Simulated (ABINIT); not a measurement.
Two runs on CaHClO (P6_3mc).

It takes space group P6_3mc (No. 186, hexagonal). The conventional cell has a = 3.870 Å, b = 3.870 Å, c = 9.810 Å, α = 90.00°, β = 90.00°, γ = 120.00°. Nearest to Ca lie 3 O at 2.33 Å and 3 H at 2.77 Å and 4 Cl at 2.87 to 3.11 Å. H has 1 O at 0.97 Å nearest. Nearest to Cl lie 3 H at 2.67 Å and 4 Ca at 2.87 to 3.11 Å. O has 1 H at 0.97 Å and 3 Ca at 2.33 Å nearest. Farther neighbours and most contacts between anions are not listed.

```xyz
8
Lattice="3.8698 0.0000 0.0000 -1.9349 3.3514 0.0000 0.0000 0.0000 9.8098" Properties=species:S:1:pos:R:3 pbc="T T T"
Ca    0.0000    2.2343    0.0007
Ca    1.9349    1.1171    4.9056
H     0.0000    0.0000    1.6376
H     0.0000    0.0000    6.5425
Cl    0.0000    2.2343    3.1064
Cl    1.9349    1.1171    8.0114
O     0.0000    0.0000    0.6683
O     0.0000    0.0000    5.5732
```

The cell and positions are those that the Materials Project relaxed with its own functionals (PBE, PBE+U or r2SCAN), kept fixed.

The first (ABINIT, G0W0 on LDA, norm-conserving files, 3×3×1 mesh, 178 bands, screening to 130.6 eV, Godby-Needs plasmon pole) moved the gap on the mesh from 5.07 eV to 7.73 eV.

**Question.** What gap does the second give (ABINIT, evGW0 on LDA, norm-conserving files, 3×3×1 mesh, 178 bands, screening to 130.6 eV, Godby-Needs plasmon pole, carried to self-consistency)?

8.09 eV, that is +0.36 eV from the first. Updating the levels in G widens the gap a little.

The 3×3×1 mesh is coarse for this cell, which bears on the long-range parts of exchange and screening.

Wall times in the study that this comes from, which may hold more runs than are used here (ABINIT, LDA, CaHClO, 8 atoms, cutoff 36 Ha), on shared hosts:

| run | k-mesh | bands | screening cutoff | frequencies | hardware | runs | wall time |
| --- | --- | --- | --- | --- | --- | --- | --- |
| SCF | 6×6×2 | – | – | – | 8 MPI ranks of Arm Neoverse V2 | 1 | 55 s |
| states at fixed density | 3×3×1 | 194 | – | – | 3 MPI ranks × 2 threads of Arm Neoverse V2 | 1 | 82 s |
| screening | 3×3×1 | 178 | 4.8 Ha | plasmon pole | 8 MPI ranks of Arm Neoverse V2 | 1 | 33 s |
| G0W0 self-energy | 3×3×1 | 178 | 4.8 Ha | plasmon pole | 8 MPI ranks of Arm Neoverse V2 | 1 | 6.8 s |
| evGW0 self-energy, one cycle | 3×3×1 | 178 | 4.8 Ha | plasmon pole | 8 MPI ranks of Arm Neoverse V2 | 4 | 56 to 60 s each |

Each time is that of one step. Some steps read the files of earlier runs, which need not all be listed here.

[Paths, hosts, dates, memory and timing lines, banners, echoed tables and standing remarks are left out of the program output.]

[Logs are printed without paths, hosts, clocks, repeated set-up lines and the standing remarks that a program may print on its own settings, such as how far it seeks lower states.]

[Runs of the session that timed out or met a known fault of the program may be left out.]

[Hosts, paths, dates, database ids (printed as entryN), source tags and the programs' standing remarks are cut or masked in the printed files.]

[G0W0 gaps are taken among the corrected bands and points alone; a level outside them can change the order at an edge.]

[Where the unnamed code stands beside ABINIT at settings called matched, ABINIT's density can come from a denser mesh and the files from another edition; pairs whose starting gaps differed by over 0.03 eV were left out, so agreement reads better than it is.]
